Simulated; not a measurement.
SnS2 (model structure): Im polarisability per area against photon energy.

Level of theory: DFT, PBE, plane waves, norm-conserving files, scalar-relativistic, independent-particle optical response without local fields. Settings: response mesh 16×16×1, line width 0.1 eV, cutoff 979.61 eV, fixed occupations, geometry relaxed. Values taken over the cell's volume include its vacuum. Excitons and phonon-assisted transitions are missing, and so are local fields; PBE gaps are as a rule too small, which pulls the onset down and the polarisability up.

The Im polarisability per area, E ∥ x or y has structure finer than the step of the table below, so its rows give means over 0.5 eV, whole bins alone (the curve runs from 0 to 15 eV). Peaks (eV: height): 2.00: 1.39, 4.05: 7.53, 4.90: 7.02, 5.60: 4.04, 6.60: 3.91, 7.95: 3.37.

The Im polarisability per area, E ∥ x or y by photon energy; means over each step:

| photon energy (eV) | Im polarisability per area, E ∥ x or y (Å) |
| --- | --- |
| 1.0 | 0 |
| 1.5 | 0.114 |
| 2.0 | 0.990 |
| 2.5 | 0.258 |
| 3.0 | 0.348 |
| 3.5 | 0.598 |
| 4.0 | 5.60 |
| 4.5 | 2.81 |
| 5.0 | 4.99 |
| 5.5 | 3.67 |
| 6.0 | 1.64 |
| 6.5 | 3.05 |
| 7.0 | 2.54 |
| 7.5 | 2.64 |
| 8.0 | 2.95 |
| 8.5 | 1.82 |
| 9.0 | 1.83 |
| 9.5 | 1.44 |
| 10.0 | 1.01 |
| 10.5 | 1.09 |
| 11.0 | 1.48 |
| 11.5 | 0.896 |
| 12.0 | 0.536 |
| 12.5 | 0.392 |
| 13.0 | 0.368 |
| 13.5 | 0.372 |
| 14.0 | 0.357 |
| 14.5 | 0.303 |

Question: What are the main numbers here, and why do they look so?

The most distinct maxima of the Im polarisability per area, E ∥ x or y lie at 4.05, 4.90, 5.60, 6.60 and 7.95 eV, the highest at 4.05 eV. It passes 3 % of its top at 1.65 eV. Light drives vertical transitions, so the absorption sets in only above the least direct gap, 1.69 eV, apart from the broadening.

Measured cost: 2.3 min on 4 threads of Arm Neoverse V2, shared host (SCF and optical response, PBE, SnS2, 3 atoms, k-mesh 6×6×1, cutoff 979.6 eV, dense mesh 16×16×1).

[Hosts, paths, dates, database ids (printed as entryN), source tags and the programs' standing remarks are cut or masked in the printed files.]
